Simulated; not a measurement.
# The false plateau in GW convergence: WO3 (P4/nmm), part 2 of 2

Aim: vary empty bands and screening cutoff apart and together in G0W0 on WO3 (P4/nmm).

G0W0 on LDA, plane waves, PAW; PAW set soft_1. Known limits of the many-body steps: not at the basis limit; no spin-orbit coupling; coarse k mesh.

So far. Step 7 (461 empty bands, screening to 150 eV): The G0W0 gap on the mesh is 1.501 eV.

The database entry behind the starting cell lists a temperature of 1200 K, so it need not match the best structure at ambient conditions.

## Step 8: 819 empty bands, screening to 220 eV

Input file input.yaml:

```yaml
crystal:
  lattice:
    - [5.3031, 0.0, 0.0]
    - [0.0, 5.3031, 0.0]
    - [0.0, 0.0, 3.9348]
  atoms:
    - { symbol: W, position: [0.5, 0.0, 0.9353061385] }
    - { symbol: W, position: [0.0, 0.5, 0.0646938615] }
    - { symbol: O, position: [0.25, 0.75, 0.0] }
    - { symbol: O, position: [0.75, 0.75, 0.0] }
    - { symbol: O, position: [0.75, 0.25, 0.0] }
    - { symbol: O, position: [0.25, 0.25, 0.0] }
    - { symbol: O, position: [0.5, 0.0, 0.4904064853] }
    - { symbol: O, position: [0.0, 0.5, 0.5095935147] }
kpoints:
  mp_grid: { grid: [4, 4, 4] }
hamiltonian:
  xc: lda
  pseudopotentials: { kind: paw, paw: { folder: soft_1 }, xc_functional: pbe }
scf:
  occupations: { method: fixed }
gw:
  n_empty_bands: 819
  ecut_chi: 220
  qp_bands: [v2, c2]
  qp_kpoints: band_edges
  screening: { model: contour_deformation }
```

Started as:

```
$ dft run input.yaml --threads 4 --pin off --max-ram 138240MiB --backend cuda --events-out ev --progress --plain --runs-dir out --devices 1 --max-vram 26GiB
```

Numbers of over 12 decimals in the logs are rounded to 6 here.

What it wrote:

```text
GPUs: using 1 of 1 available (devices: 1).
[...]
GPU FFT provider: cuFFT
GPU libraries: cuBLAS 13.8.2, cuFFT 12.4.0, cuSOLVER 12.3.4
Crystal: 8 atoms, lattice volume = 110.658 Å³
Basis set: ecut = 420 eV, 2141 PW (Γ)
Bands: 40, of which v1, the nominal top of the filled ones, is band 32 counted from 1 (31 counted from 0)
Symmetry: 16 space group operations
[...]
k-points: 18 of 64
[...]
1    34      8.4385   -16.6021    -4.3524   -21.7986  0.7390     9.3030     9.2826  root
[...]
17    31      5.4012   -26.2085     4.3673   -21.4707  0.6939     5.0265     5.0307  root
    17    32      5.4012   -26.2085     4.3673   -21.4707  0.6939     5.0265     5.0307  root
    17    33      9.5869   -17.2045    -4.8515   -22.9442  0.7162    10.5048    10.4752  root
    17    34      9.5869   -17.2045    -4.8515   -22.9442  0.7162    10.5048    10.4752  root
[key lines of the parts left out:]
SCF converged after 10 iterations
Free energy (F): -23595.133909 eV
Fermi energy:    5.718098 eV
```

Wall time 38 s (1 × NVIDIA H100 80GB HBM3 (shared by 3 runs) with 4 threads of AMD EPYC 7R13 (Zen 3), shared host); peak memory 3.6 GiB; 73 s of CPU time.

The G0W0 gap on the mesh is 1.545 eV.

## Step 9: 251 empty bands, screening to 300 eV

input.yaml: that of step 8 with these lines changed.

```diff
@@ -22,4 +22,4 @@
 gw:
-  n_empty_bands: 819
-  ecut_chi: 220
+  n_empty_bands: 251
+  ecut_chi: 300
   qp_bands: [v2, c2]
```

What it wrote:

```text
GPUs: using 1 of 1 available (devices: 1).
[...]
GPU FFT provider: cuFFT
GPU libraries: cuBLAS 13.8.2, cuFFT 12.4.0, cuSOLVER 12.3.4
Crystal: 8 atoms, lattice volume = 110.658 Å³
Basis set: ecut = 420 eV, 2141 PW (Γ)
Bands: 40, of which v1, the nominal top of the filled ones, is band 32 counted from 1 (31 counted from 0)
Symmetry: 16 space group operations
[...]
k-points: 18 of 64
[...]
1    34      8.4385   -16.6021    -4.0630   -21.7986  0.7388     9.6156     9.5720  root
[...]
17    31      5.4012   -26.2085     4.6701   -21.4707  0.6923     5.3333     5.3335  root
    17    32      5.4012   -26.2085     4.6701   -21.4707  0.6923     5.3333     5.3335  root
    17    33      9.5869   -17.2045    -4.5600   -22.9442  0.7157    10.8254    10.7666  root
    17    34      9.5869   -17.2045    -4.5600   -22.9442  0.7157    10.8254    10.7666  root
[key lines of the parts left out:]
SCF converged after 10 iterations
Free energy (F): -23595.133909 eV
Fermi energy:    5.718098 eV
```

Elapsed: 22 s, on 1 × NVIDIA H100 80GB HBM3 (shared by 3 runs) with 4 threads; peak memory 5.9 GiB.

The G0W0 gap on the mesh is 1.511 eV.

## Step 10: 1305 empty bands, screening to 300 eV

input.yaml: that of step 9 with these lines changed.

```diff
@@ -22,3 +22,3 @@
 gw:
-  n_empty_bands: 251
+  n_empty_bands: 1305
   ecut_chi: 300
```

What it wrote:

```text
GPUs: using 1 of 1 available (devices: 1).
[...]
GPU FFT provider: cuFFT
GPU libraries: cuBLAS 13.8.2, cuFFT 12.4.0, cuSOLVER 12.3.4
Crystal: 8 atoms, lattice volume = 110.658 Å³
Basis set: ecut = 420 eV, 2141 PW (Γ)
Bands: 40, of which v1, the nominal top of the filled ones, is band 32 counted from 1 (31 counted from 0)
Symmetry: 16 space group operations
[...]
k-points: 18 of 64
[...]
1    34      8.4385   -16.6021    -4.4242   -21.7986  0.7380     9.2272     9.2108  root
[...]
17    31      5.4012   -26.2085     4.2826   -21.4707  0.6921     4.9395     4.9460  root
    17    32      5.4012   -26.2085     4.2826   -21.4707  0.6921     4.9395     4.9460  root
    17    33      9.5869   -17.2045    -4.9273   -22.9442  0.7152    10.4235    10.3994  root
    17    34      9.5869   -17.2045    -4.9273   -22.9442  0.7152    10.4235    10.3994  root
[key lines of the parts left out:]
SCF converged after 10 iterations
Free energy (F): -23595.133909 eV
Fermi energy:    5.718098 eV
```

It took 88 s on 1 × NVIDIA H100 80GB HBM3 (shared by 3 runs) with 4 threads; peak memory 6.8 GiB.

The G0W0 gap on the mesh is 1.566 eV.

## Step 11: The grid

Start LDA, 4×4×4 mesh. Times are wall times on 1 × NVIDIA H100 80GB HBM3 (shared by 3 runs) with 4 threads of AMD EPYC 7R13 (Zen 3), shared host, good to a factor of about two.

| cutoff (eV) | plane waves at q = 0 | bands summed | gap (eV) | Σc valence (eV) | Σc conduction (eV) | time |
| --- | --- | --- | --- | --- | --- | --- |
| 50 | 89 | 120 | 1.634 | 4.96 | -3.66 | 13 s |
| 50 | 89 | 493 | 1.498 | 4.75 | -4.00 | 22 s |
| 100 | 251 | 283 | 1.472 | 4.76 | -4.02 | 16 s |
| 100 | 251 | 1337 | 1.436 | 4.61 | -4.21 | 76 s |
| 150 | 479 | 120 | 1.565 | 5.09 | -3.60 | 15 s |
| 150 | 479 | 493 | 1.501 | 4.57 | -4.18 | 15 s |
| 220 | 793 | 851 | 1.545 | 4.42 | -4.28 | 38 s |
| 300 | 1315 | 283 | 1.511 | 4.74 | -4.00 | 22 s |
| 300 | 1315 | 1337 | 1.566 | 4.34 | -4.35 | 88 s |

## Step 12: Outcome

```json
{
 "120 bands, 50 eV": "1.634 eV",
 "493 bands, 50 eV": "1.498 eV",
 "283 bands, 100 eV": "1.472 eV",
 "1337 bands, 100 eV": "1.436 eV",
 "120 bands, 150 eV": "1.565 eV",
 "493 bands, 150 eV": "1.501 eV",
 "851 bands, 220 eV": "1.545 eV",
 "283 bands, 300 eV": "1.511 eV",
 "1337 bands, 300 eV": "1.566 eV",
 "estimated limit along the diagonal": "1.60 eV",
 "mesh and start": "4×4×4, LDA"
}
```

At 50 eV, going from 120 to 493 bands moves the gap by −0.14 eV. At 100 eV, going from 283 to 1337 bands moves the gap by −0.04 eV. At 150 eV, going from 120 to 493 bands moves the gap by −0.06 eV. At 300 eV, going from 283 to 1337 bands moves the gap by +0.05 eV. At 120 bands, raising the cutoff from 50 to 150 eV moves it by −0.07 eV. At 493 bands, raising the cutoff from 50 to 150 eV moves it by +0.003 eV. At 283 bands, raising the cutoff from 100 to 300 eV moves it by +0.04 eV. At 1337 bands, raising the cutoff from 100 to 300 eV moves it by +0.13 eV. Along the diagonal, where both rise together, the two highest rungs point to 1.60 eV. Gaps are over the mesh's points; an edge off the mesh would be missed. A low cutoff hides what high bands add, so a band series at one cutoff can look settled before the gap is. The 4×4×4 mesh is coarse for this cell (its supercell is 16 Å along the shortest edge). The RPA ε∞ on it, from the LDA start, is 4.89 and 9.26; such meshes misread the long-range screening, most where the gap is narrow. The many-body steps are scalar-relativistic: spin-orbit coupling is not in them.

[Paths, hosts, dates, memory and timing lines, banners, echoed tables and standing remarks are left out of the program output.]

[Logs are printed without paths, hosts, clocks, repeated set-up lines and the standing remarks that a program may print on its own settings, such as how far it seeks lower states.]

[Runs of the session that timed out or met a known fault of the program may be left out.]

[Cells called generated may have been cut or substituted from an entry of the Crystallography Open Database or the Materials Project.]

[Hosts, paths, dates, database ids (printed as entryN), source tags and the programs' standing remarks are cut or masked in the printed files.]
